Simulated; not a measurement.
**The complex V_Mg-Cl_F in MgF2 (P4_2/mnm) at charge +1**

One charge state (+1) of a complex in MgF2 (P4_2/mnm), run in a cell of 72 host atoms with 1 site emptied and Cl put on another atom's site.

Program: an electronic-structure code. Level of theory: plane-wave PAW DFT, PBEsol; relaxation and single points of a defect supercell at fixed charge in a uniform background. Results are calculated unless marked as measured.

## 1. The structure

The cell holds 71 atoms: 23 Mg, 47 F and 1 Cl. Cell: a = 9.279 Å, b = 9.279 Å, c = 9.191 Å, α = 90.0°, β = 90.0°, γ = 90.0°. It derives from MgF2 (space group P4_2/mnm). Nearest the centre at fractional (0.576, 0.576, 0.667): Cl70 at 1.00 Å, F28 at 2.24 Å, F48 at 2.24 Å, F54 at 2.24 Å, F34 at 2.24 Å, Mg61 at 2.75 Å, Mg67 at 2.75 Å, F15 at 2.99 Å. The cell carries charge +1.

Structure file:

```xyz
71
Lattice="9.2787 0.0000 0.0000 0.0000 9.2787 0.0000 0.0000 0.0000 9.1909" Properties=species:S:1:pos:R:3 pbc="T T T"
Mg    2.3197    2.3197    1.5318
Mg    0.0000    0.0000    0.0000
F     3.2315    3.2315    0.0000
F     3.7276    0.9118    1.5318
F     1.4079    1.4079    0.0000
F     0.9118    3.7276    1.5318
Mg    2.3197    2.3197    4.5955
Mg    0.0000    0.0000    3.0636
F     3.2315    3.2315    3.0636
F     3.7276    0.9118    4.5955
F     1.4079    1.4079    3.0636
F     0.9118    3.7276    4.5955
Mg    2.3197    2.3197    7.6591
Mg    0.0000    0.0000    6.1273
F     3.2315    3.2315    6.1273
F     3.7276    0.9118    7.6591
F     1.4079    1.4079    6.1273
F     0.9118    3.7276    7.6591
Mg    2.3197    6.9591    1.5318
Mg    0.0000    4.6394    0.0000
F     3.2315    7.8709    0.0000
F     3.7276    5.5512    1.5318
F     1.4079    6.0472    0.0000
F     0.9118    8.3669    1.5318
Mg    2.3197    6.9591    4.5955
Mg    0.0000    4.6394    3.0636
F     3.2315    7.8709    3.0636
F     3.7276    5.5512    4.5955
F     1.4079    6.0472    3.0636
F     0.9118    8.3669    4.5955
Mg    2.3197    6.9591    7.6591
Mg    0.0000    4.6394    6.1273
F     3.2315    7.8709    6.1273
F     3.7276    5.5512    7.6591
F     1.4079    6.0472    6.1273
F     0.9118    8.3669    7.6591
Mg    6.9591    2.3197    1.5318
Mg    4.6394    0.0000    0.0000
F     7.8709    3.2315    0.0000
F     8.3669    0.9118    1.5318
F     6.0472    1.4079    0.0000
F     5.5512    3.7276    1.5318
Mg    6.9591    2.3197    4.5955
Mg    4.6394    0.0000    3.0636
F     7.8709    3.2315    3.0636
F     8.3669    0.9118    4.5955
F     6.0472    1.4079    3.0636
F     5.5512    3.7276    4.5955
Mg    6.9591    2.3197    7.6591
Mg    4.6394    0.0000    6.1273
F     7.8709    3.2315    6.1273
F     8.3669    0.9118    7.6591
F     6.0472    1.4079    6.1273
F     5.5512    3.7276    7.6591
Mg    6.9591    6.9591    1.5318
Mg    4.6394    4.6394    0.0000
F     7.8709    7.8709    0.0000
F     8.3669    5.5512    1.5318
F     6.0472    6.0472    0.0000
F     5.5512    8.3669    1.5318
Mg    6.9591    6.9591    4.5955
Mg    4.6394    4.6394    3.0636
F     7.8709    7.8709    3.0636
F     8.3669    5.5512    4.5955
F     6.0472    6.0472    3.0636
F     5.5512    8.3669    4.5955
Mg    6.9591    6.9591    7.6591
F     7.8709    7.8709    6.1273
F     8.3669    5.5512    7.6591
Cl    6.0472    6.0472    6.1273
F     5.5512    8.3669    7.6591
```

The host's dielectric constants go in as inputs: (2.03, 2.03, 2.06) for the electrons alone, (5.73, 5.73, 4.84) with the ions, from a response run on this crystal (DFPT, PBEsol) at that run's own cell.

The cell's shortest repeat is 9.2 Å.

Spin is on, and the cell's moment is fixed at 1 μB.

## 2. Relaxing the atoms, PBEsol

Each atom starts 0.05 Å or so off its site in a random direction: a symmetric start keeps its symmetry, and would miss off-centre moves and Jahn–Teller distortions. Forces are taken at one point at (¼, ¼, ¼). The cell holds 1 electron fewer than the neutral one, with a uniform background that keeps it neutral on the whole. The electron count is odd, so at least one spin is unpaired; this run locks the moment at 1 μB.

A first try with fixed occupations did not converge (204 cycles in all, 7.1 min). This run has a Fermi–Dirac width of 0.01 eV.

qp1_M1.relax_smeared/input.yaml

```yaml
crystal:
  lattice:
    - [4.63936861, 0.0, 0.0]
    - [0.0, 4.63936861, 0.0]
    - [0.0, 0.0, 3.06364118]
  atoms:
    - { symbol: Mg, position: [0.5, 0.5, 0.5] }
    - { symbol: Mg, position: [0.0, 0.0, 0.0] }
    - { symbol: F, position: [0.69653738, 0.69653738, 0.0] }
    - { symbol: F, position: [0.80346262, 0.19653738, 0.5] }
    - { symbol: F, position: [0.30346262, 0.30346262, 0.0] }
    - { symbol: F, position: [0.19653738, 0.80346262, 0.5] }
  supercell: [2, 2, 3]
  defects: [{ vacancy: 67 }, { substitution: { at: 70, symbol: Cl } }]
total_charge: 1
basis:
  ecutwfc: 420
  xc_grid: 2
hamiltonian:
  xc: pbesol
  pseudopotentials: { kind: paw, paw: { folder: soft_1 }, xc_functional: pbe }
kpoints:
  mp_grid: { grid: [1, 1, 1], shift: [0.25, 0.25, 0.25] }
magnetization:
  spin_polarized: true
  initial_magnetization: 1
  spin_locking: { lock_magnetization: hard }
scf:
  occupations: { method: fermi_dirac, width: 0.01 }
  max_iter: 60
output:
  forces: true
  charged_corrections:
    epsilon: [2.03, 2.03, 2.06]
    static_epsilon: [5.73, 5.73, 4.84]
    defect_position: [0.575866, 0.575866, 0.666667]
relax:
  f_tol: 0.02
  max_steps: 80
  random_displacement: { amplitude: 0.05, seed: 3768 }
checkpoint:
  write: "../qp1_M1.relax_smeared.run"
  compress: false
  write_wavefunctions: true
  write_every: 100000
```

Launch:

```bash
$ dft run input.yaml --threads 4 --pin off --max-ram 15073MiB --backend cpu --events-out ev --progress --plain --runs-dir out
```

Numbers of over 12 decimals in the logs are rounded to 6 here.

What it wrote:

```text
[... repeated set-up lines and file paths are left out, and long positions are rounded to six places ...]
Engine: dft, aarch64-unknown-linux-gnu
Pseudopotentials: kind: paw
Pseudopotential: Mg, paw, valence charge 10, recommended cutoff 420 eV (normal), soft_1/Mg.paw
Pseudopotential: F, paw, valence charge 7, recommended cutoff 420 eV (normal), soft_1/F.paw
Pseudopotential: Cl, paw, valence charge 7, recommended cutoff 420 eV (normal), soft_1/Cl.paw
Functional definition: PBEsol
  exchange = pbesol_x
  correlation = pbesol_c
Crystal: 71 atoms, lattice volume = 791.292 Å³
Basis set: ecut = 420 eV, 15483 PW (Γ), exchange–correlation on 128×128×128 points (8 copies of the dense FFT grid, shifted against one another)
Bands: 354, of which v1, the nominal top of the filled ones, is band 283 counted from 1 (282 counted from 0)
Symmetry: 1 space group operations
k-points: 1
Non-local potential: Mg, projectors of the file, l = 0: 3, l = 1: 2, l = 2: 1
Non-local potential: F, projectors of the file, l = 0: 2, l = 1: 2, l = 2: 1
Non-local potential: Cl, projectors of the file, l = 0: 2, l = 1: 2, l = 2: 1
PAW form: soft (Blöchl's): semilocal exchange-correlation on the pseudo side does not see the compensation charge
PAW frozen core: Mg, regenerated for the run's functional, and the local potential with it (the file was generated under x = pbe(κ = 0.804, μ = 0.219515), c = pbe(β = 0.066725))
PAW frozen core: F, regenerated for the run's functional, and the local potential with it (the file was generated under x = pbe(κ = 0.804, μ = 0.219515), c = pbe(β = 0.066725))
PAW frozen core: Cl, regenerated for the run's functional, and the local potential with it (the file was generated under x = pbe(κ = 0.804, μ = 0.219515), c = pbe(β = 0.066725))
PAW one-centre angular grid: Mg, 110 points (default); XC on 64 Gauss nodes
PAW one-centre angular grid: F, 110 points (default); XC on 64 Gauss nodes
PAW one-centre angular grid: Cl, 110 points (default); XC on 64 Gauss nodes
Initial density: superposition of atomic densities (chi_scale 0.1, normalization cell, long waves kept (reshape's long-wave potential 0.49 eV rms))
Starting moments: Σ|m| = 1 μB on 71 of 71 sites
Initial wavefunctions: pseudopotential atomic-orbital guess
Functional: x = pbesol(κ = 0.804, μ = 0.123457), c = pbesol(β = 0.046)
SCF iter   1: F=—  HF=-82798.588234 eV  |F-HF|=—  |Δ(HF+E_count)|=         —  Δρ=6.70e-2 (↑6.11e-2 ↓6.70e-2)  dr2=1.05e2  dr2_m=4.88e-1  M=1.000 μB ∫|m|=1.071 μB  β_m=0.30  ethr=3.10e-3  ⟨swp⟩=6.0  Hψ=2774  notcnv=0  defer=66
preconditioner: auto → Resta (q_TF=auto, 2.579 Å⁻¹)  ε∞=3.1  [insulator: Δε(μ)=0.068 eV  Ē_g=17.961 eV  σ=0.010 eV  W_gap=0.93  n_scr=250 (ndim 8)  ℏωp=25.8 eV  f_vac=0.007  D(μ)=6.33/eV (n_scr^D=26)  ε∞_Penn≈3.1]
spin=Collinear: Resta preconditioning applied to the charge; magnetization (m = ρ↑ − ρ↓) channel mixes plain (no charge-response kernel on spin).
SCF iter   2: F=—  HF=-82779.428795 eV  |F-HF|=—  |Δ(HF+E_count)|=    1.92e1  Δρ=5.88e-2 (↑4.52e-2 ↓5.88e-2)  dr2=8.60e1  dr2_m=1.31e0  M=1.000 μB ∫|m|=1.086 μB  β_m=0.39  ethr=3.10e-3  ⟨swp⟩=2.0  Hψ=1346  notcnv=0  defer=132
SCF iter   3: F=—  HF=-82778.079294 eV  |F-HF|=—  |Δ(HF+E_count)|=    1.35e0  Δρ=5.56e-2 (↑3.95e-2 ↓5.56e-2)  dr2=7.20e1  dr2_m=1.39e0  M=1.000 μB ∫|m|=1.101 μB  β_m=0.38  ethr=3.10e-3  ⟨swp⟩=4.0  Hψ=1631  notcnv=0  defer=132
SCF iter   4: F=—  HF=-82777.157925 eV  |F-HF|=—  |Δ(HF+E_count)|=   9.21e-1  Δρ=5.05e-2 (↑3.73e-2 ↓5.05e-2)  dr2=5.66e1  dr2_m=7.86e-1  M=1.000 μB ∫|m|=1.128 μB  β_m=0.32  ethr=3.10e-3  ⟨swp⟩=3.0  Hψ=1215  notcnv=0  defer=132
SCF iter   5: F=—  HF=-82774.045773 eV  |F-HF|=—  |Δ(HF+E_count)|=    3.11e0  Δρ=3.39e-2 (↑2.27e-2 ↓3.39e-2)  dr2=3.03e1  dr2_m=5.54e-1  M=1.000 μB ∫|m|=1.110 μB  β_m=0.66  ethr=3.10e-3  ⟨swp⟩=2.0  Hψ=1206  notcnv=0  defer=132
SCF iter   6: F=—  HF=-82769.436752 eV  |F-HF|=—  |Δ(HF+E_count)|=    4.61e0  Δρ=2.88e-2 (↑1.80e-2 ↓2.88e-2)  dr2=2.22e1  dr2_m=5.61e-1  M=1.000 μB ∫|m|=1.120 μB  β_m=0.61  ethr=3.10e-3  ⟨swp⟩=2.5  Hψ=1209  notcnv=0  defer=132
SCF iter   7: F=—  HF=-82769.772378 eV  |F-HF|=—  |Δ(HF+E_count)|=   3.36e-1  Δρ=3.51e-2 (↑2.60e-2 ↓3.51e-2)  dr2=3.15e1  dr2_m=6.10e-1  M=1.000 μB ∫|m|=1.108 μB  β_m=0.50  ethr=3.10e-3  ⟨swp⟩=2.0  Hψ=1208  notcnv=0  defer=132
SCF iter   8: F=—  HF=-82770.473362 eV  |F-HF|=—  |Δ(HF+E_count)|=   7.01e-1  Δρ=3.85e-2 (↑2.75e-2 ↓3.85e-2)  dr2=3.42e1  dr2_m=1.03e0  M=1.000 μB ∫|m|=1.369 μB  β_m=0.37  ethr=3.10e-3  ⟨swp⟩=2.0  Hψ=1207  notcnv=0  defer=132
SCF iter   9: F=—  HF=-82768.886854 eV  |F-HF|=—  |Δ(HF+E_count)|=    1.59e0  Δρ=3.35e-2 (↑1.89e-2 ↓3.35e-2)  dr2=2.40e1  dr2_m=7.61e-1  M=1.000 μB ∫|m|=1.269 μB  β_m=0.31  ethr=3.10e-3  ⟨swp⟩=2.0  Hψ=825  notcnv=0  defer=132
SCF iter  10: F=—  HF=-82767.400016 eV  |F-HF|=—  |Δ(HF+E_count)|=    1.49e0  Δρ=1.45e-2 (↑8.52e-3 ↓1.45e-2)  dr2=5.56e0  dr2_m=2.31e-1  M=1.000 μB ∫|m|=1.262 μB  β_m=0.58  ethr=3.10e-3  ⟨swp⟩=2.0  Hψ=825  notcnv=0  defer=132
SCF iter  11: F=—  HF=-82767.587234 eV  |F-HF|=—  |Δ(HF+E_count)|=   1.87e-1  Δρ=2.41e-2 (↑1.91e-2 ↓2.41e-2)  dr2=1.54e1  dr2_m=2.47e-1  M=1.000 μB ∫|m|=1.143 μB  β_m=0.50  ethr=9.84e-4  ⟨swp⟩=3.0  Hψ=889  notcnv=0  defer=132  recentre
SCF iter  12: F=—  HF=-82767.376886 eV  |F-HF|=—  |Δ(HF+E_count)|=   2.10e-1  Δρ=1.83e-2 (↑8.10e-3 ↓1.83e-2)  dr2=5.44e0  dr2_m=4.58e-1  M=1.000 μB ∫|m|=1.729 μB  β_m=0.36  ethr=9.84e-4  ⟨swp⟩=2.0  Hψ=1208  notcnv=0  defer=132
SCF iter  13: F=—  HF=-82767.692277 eV  |F-HF|=—  |Δ(HF+E_count)|=   3.15e-1  Δρ=3.67e-2 (↑2.13e-2 ↓3.67e-2)  dr2=3.17e1  dr2_m=9.14e-1  M=1.000 μB ∫|m|=1.164 μB  β_m=0.28  ethr=9.63e-4  ⟨swp⟩=3.0  Hψ=588  notcnv=0  defer=132  recentre
SCF iter  14: F=—  HF=-82767.038498 eV  |F-HF|=—  |Δ(HF+E_count)|=   6.54e-1  Δρ=1.06e-2 (↑9.85e-3 ↓1.06e-2)  dr2=4.03e0  dr2_m=9.58e-2  M=1.000 μB ∫|m|=1.436 μB  β_m=0.49  ethr=9.63e-4  ⟨swp⟩=2.5  Hψ=706  notcnv=0  defer=132
SCF iter  15: F=—  HF=-82767.054488 eV  |F-HF|=—  |Δ(HF+E_count)|=   1.60e-2  Δρ=1.18e-2 (↑7.81e-3 ↓1.18e-2)  dr2=5.22e0  dr2_m=9.64e-2  M=1.000 μB ∫|m|=1.218 μB  β_m=0.33  ethr=7.13e-4  ⟨swp⟩=2.5  Hψ=706  notcnv=0  defer=132
SCF iter  16: F=—  HF=-82766.825022 eV  |F-HF|=—  |Δ(HF+E_count)|=   2.29e-1  Δρ=7.38e-3 (↑5.42e-3 ↓7.38e-3)  dr2=6.62e-1  dr2_m=1.38e-1  M=1.000 μB ∫|m|=1.801 μB  β_m=0.18  ethr=7.13e-4  ⟨swp⟩=1.5  Hψ=577  notcnv=0  defer=132
SCF iter  17: F=—  HF=-82766.828948 eV  |F-HF|=—  |Δ(HF+E_count)|=   3.93e-3  Δρ=8.79e-3 (↑3.55e-3 ↓8.79e-3)  dr2=6.33e-1  dr2_m=1.64e-1  M=1.000 μB ∫|m|=2.074 μB  β_m=0.35  ethr=1.17e-4  ⟨swp⟩=2.5  Hψ=718  notcnv=0  defer=132
[...]
relax step  14: F+E_penalty+E_count = -82772.53691402 eV  Δ(F+E_penalty+E_count) = -4.233e-2 eV  max|allowed force component| = 6.293e-2 eV/Å  Δτ_max = 0.0813 Å  (7 SCF iters, dr2 threshold 2.87e-5 eV, accepted)
SCF iter   1: F=—  HF=-82772.541828 eV  |F-HF|=—  |Δ(HF+E_count)|=         —  Δρ=1.79e-3 (↑1.79e-3 ↓1.68e-3)  dr2=2.09e-2  dr2_m=1.08e-3  M=1.000 μB ∫|m|=1.078 μB  β_m=0.30  ethr=4.46e-5  ⟨swp⟩=5.5  Hψ=1797  notcnv=0  defer=134
SCF iter   2: F=—  HF=-82772.540154 eV  |F-HF|=—  |Δ(HF+E_count)|=   1.67e-3  Δρ=1.24e-3 (↑1.24e-3 ↓1.15e-3)  dr2=9.42e-3  dr2_m=5.54e-4  M=1.000 μB ∫|m|=1.078 μB  β_m=0.59  ethr=3.70e-6  ⟨swp⟩=2.0  Hψ=1198  notcnv=0  defer=134
SCF iter   3: F=—  HF=-82772.539981 eV  |F-HF|=—  |Δ(HF+E_count)|=   1.73e-4  Δρ=3.98e-4 (↑2.73e-4 ↓3.98e-4)  dr2=2.16e-3  dr2_m=9.56e-5  M=1.000 μB ∫|m|=1.078 μB  β_m=0.50  ethr=1.67e-6  ⟨swp⟩=3.0  Hψ=1105  notcnv=0  defer=134
SCF iter   4: F=—  HF=-82772.539653 eV  |F-HF|=—  |Δ(HF+E_count)|=   3.29e-4  Δρ=8.54e-5 (↑6.71e-5 ↓8.54e-5)  dr2=8.18e-5  dr2_m=7.21e-6  M=1.000 μB ∫|m|=1.078 μB  β_m=0.67  ethr=3.82e-7  ⟨swp⟩=2.0  Hψ=958  notcnv=0  defer=134
SCF iter   5: F=—  HF=-82772.541501 eV  |F-HF|=—  |Δ(HF+E_count)|=   1.85e-3  Δρ=2.86e-5 (↑2.74e-5 ↓2.86e-5)  dr2=1.61e-5  dr2_m=4.87e-7  M=1.000 μB ∫|m|=1.078 μB  β_m=0.60  ethr=1.45e-8  ⟨swp⟩=2.5  Hψ=1235  notcnv=0  defer=134
SCF iter   6: F=—  HF=-82772.541500 eV  |F-HF|=—  |Δ(HF+E_count)|=   1.26e-6  Δρ=1.30e-5 (↑1.09e-5 ↓1.30e-5)  dr2=2.51e-6  dr2_m=1.91e-7  M=1.000 μB ∫|m|=1.078 μB  β_m=0.63  ethr=2.86e-9  ⟨swp⟩=2.0  Hψ=955  notcnv=0  defer=134
SCF iter   7: F=—  HF=-82772.541500 eV  |F-HF|=—  |Δ(HF+E_count)|=   3.58e-7  Δρ=3.94e-6 (↑3.94e-6 ↓3.75e-6)  dr2=3.44e-7  dr2_m=1.69e-8  M=1.000 μB ∫|m|=1.078 μB  β_m=0.71  ethr=4.45e-10  ⟨swp⟩=2.0  Hψ=955  notcnv=0  defer=134
iter 8 did not close the SCF: its close was put off for a magnetic moment that had not settled (scf_convergence_deferred on its scf_iter line)
SCF iter   8: F=-82772.541501 eV  HF=-82772.541501 eV  |F-HF|=1.02e-10  |Δ(HF+E_count)|=   2.04e-7  Δρ=1.91e-6 (↑1.78e-6 ↓1.91e-6)  dr2=7.48e-8  dr2_m=1.36e-9  M=1.000 μB ∫|m|=1.078 μB  β_m=0.69  ethr=1.77e-11  ⟨swp⟩=4.0  Hψ=2227  notcnv=0
SCF iter   9: F=-82772.541501 eV  HF=-82772.541501 eV  |F-HF|=3.75e-9  |Δ(HF+E_count)|=   2.22e-8  Δρ=5.67e-7 (↑5.29e-7 ↓5.67e-7)  dr2=8.69e-9  dr2_m=1.78e-10  M=1.000 μB ∫|m|=1.078 μB  ethr=1.32e-11  ⟨swp⟩=2.0  Hψ=1908  notcnv=0
SCF 15 converged in 9 iterations: F = -82772.541501 eV  dr2 = 8.69e-9
relax step  15: F+E_penalty+E_count = -82772.54150064 eV  Δ(F+E_penalty+E_count) = -4.587e-3 eV  max|allowed force component| = 1.454e-2 eV/Å  Δτ_max = 0.0396 Å  (9 SCF iters, accepted)
NSCF: frozen V_eff on 1 k-points
the band table was solved once a step of the walk had ended and its energy, with any forces and stress, was formed, with the checks that follow a solve (2739 applications of the Hamiltonian). They found nothing against the state; [...]
SCF converged after 9 iterations
Stability checked in part: among states of this total moment the steps that led to this state did not find it unstable. No probe was made; neither looks for a lower state of another moment (fixed_total_moment; see scf.lower_state_search)
Magnetization: 1.0000 μB (283.0000 up, 282.0000 down)
Absolute magnetization: 1.0799 μB (∫|ρ↑−ρ↓|, with the PAW one-centre terms)
Spin contamination: 0.0018 ħ² per cell (⟨S²⟩ above its minimum at these occupations)
Per-site moments (μB) at R_I (Å): [(-5.648864411030507e-6, 0.820822), (8.470181514594367e-7, 0.807806), (0.000385863, 0.811595), [... 68 left out ...]
Free energy (F): -82772.541501 eV
Harris-Foulkes:  -82772.541501 eV  (|F-HF|=3.75e-9)
Internal energy: -82772.541501 eV  (E = F + TS)
E sigma→0 (E₀):  -82772.541501 eV
Fermi energy:    3.426836 (↑ 4.323473, ↓ 3.426818) eV
--- Per-component energies (eV) ---
  E_band       = -9568.331336
  E_kinetic    = 11115.147857
  E_local      = -65401.946236  (includes V_loc(G=0)·N_el)
  E_nonlocal   = 8635.759827
  E_hartree    = 23005.130312
  E_xc         = -4300.657251
  E_vxc        = -5533.202254  (∫ρ·V_xc dr)
  E_paw        = -16623.723705  (= ΣΔE_a)
  E_vpaw       = -4394.382338  (= ΣTr[D̂ρ^β])
  E_aug_tail   = 0.028884  (compensation charges beyond the density's cutoff)
  E_ewald      = -39205.708260
  E_core_change = 3.427071  (= ΣΔE_core)
  E_smearing   = -0.000000  (= −TS)
  E_closure    = -0.000000  (closes the sum)
  E_deformation_potential = 12.689144  (in the stress; not in F)
  Σ components = -82772.541501   (vs F -82772.541501, Δ=0.00e0)
--- Forces (eV/Å), atoms counted from 1 ---
  atom   1  Mg     0.01351295     0.00619920     0.00088781
  atom   2  Mg    -0.00087775    -0.00434264    -0.00182275
  [... 12 atoms left out ...]
  atom  15  F     -0.00191666    -0.00320942     0.00032801
  [... 12 atoms left out ...]
  atom  28  F     -0.00057290     0.00216306     0.00814595
  [... 5 atoms left out ...]
  atom  34  F     -0.00413889     0.00036381     0.00046052
  [... 13 atoms left out ...]
  atom  48  F      0.00344601    -0.00379300     0.00174912
  [... 5 atoms left out ...]
  atom  54  F     -0.00415047    -0.00197761     0.00417701
  [... 6 atoms left out ...]
  atom  61  Mg    -0.00666454    -0.00259740     0.00749695
  atom  62  Mg     0.00498211     0.00517759    -0.01247155
  [... 2 atoms left out ...]
  atom  65  F      0.00731085     0.00669875    -0.00054873
  [... 1 atom left out ...]
  atom  67  Mg    -0.00519612     0.00154269    -0.00794678
  [... 2 atoms left out ...]
  atom  70  Cl    -0.00003770     0.01041600    -0.00681768
  [... 1 atom left out ...]
  max |Σ_I F_I| component: 6.98e-5 eV/Å
--- Charged-cell corrections in eV (Makov–Payne, q = +1.000 e, ε = [5.730, 5.730, 4.840]) ---
  F (periodic)     = -82772.541501  (uncorrected; the corrections below are reported, never added to it)
  E_corr1          = +0.406973  (monopole, q²α_M/2ε̄L, of the cell on which ε is isotropic)
  F Makov-Payne    = -82772.134528  (F + E_corr1; no measured alignment; for a localised charge, not one spread in a band: unchecked)
  no potential alignment in this run, which stands beside a crystal: run the host's input off dft write-host-input, and read the two finished runs by dft place-levels (neither reads a slab, a wire or a sheet, whose cell leaves a vacuum)
--- Band table (eV) ---
  k-point 0 ↑: bands = ["-68.7630", "-68.7615", "-68.4855", "-68.4847", [... 346 left out ...] "17.6358", "17.7198", "17.7687", "17.7889"]
  k-point 0 ↓: bands = ["-68.7630", "-68.7615", "-68.4855", "-68.4847", [... 346 left out ...] "17.6460", "17.7337", "17.7795", "17.7968"]
--- Relaxed structure (15 steps of the walk, 15 accepted, 0 SCFs on fresh bases) ---
  F+E_penalty+E_count = -82772.54150064 eV   max|allowed force component| = 1.454e-2 eV/Å
  atoms:
    - { symbol: Mg, position: [0.253954, 0.254515, 0.166508] }
    - { symbol: Mg, position: [0.006907, 0.004187, 0.002710] }
    [... 12 atoms left out ...]
    - { symbol: F, position: [0.335413, 0.336385, 0.666479] }
    [... 12 atoms left out ...]
    - { symbol: F, position: [0.434166, 0.613761, 0.511993] }
    [... 5 atoms left out ...]
    - { symbol: F, position: [0.399113, 0.615277, 0.855732] }
    [... 13 atoms left out ...]
    - { symbol: F, position: [0.614577, 0.399159, 0.477174] }
    [... 5 atoms left out ...]
    - { symbol: F, position: [0.613907, 0.434869, 0.820932] }
    [... 6 atoms left out ...]
    - { symbol: Mg, position: [0.763528, 0.762495, 0.484367] }
    - { symbol: Mg, position: [0.506416, 0.497677, 0.327573] }
    [... 2 atoms left out ...]
    - { symbol: F, position: [0.655088, 0.655521, 0.333815] }
    [... 1 atom left out ...]
    - { symbol: Mg, position: [0.762088, 0.763820, 0.848715] }
    [... 2 atoms left out ...]
    - { symbol: Cl, position: [0.529479, 0.529642, 0.666489] }
    [... 1 atom left out ...]
```

Elapsed: 11 min, on 4 threads of Arm Neoverse V2, shared host; peak memory 3.1 GiB; 43 min of CPU time.

[end of part 1 of 2]

[Logs are printed without paths, hosts, clocks, repeated set-up lines and the standing remarks that a program may print on its own settings, such as how far it seeks lower states.]

[Hosts, paths, dates, database ids (printed as entryN), source tags and the programs' standing remarks are cut or masked in the printed files.]

[A defect's name tells the site on which it was built; relaxed atoms can leave that site.]

[For some hosts the program warned that the k-mesh of the response run may be too coarse for force constants and the static dielectric constant; such warnings are not shown here.]
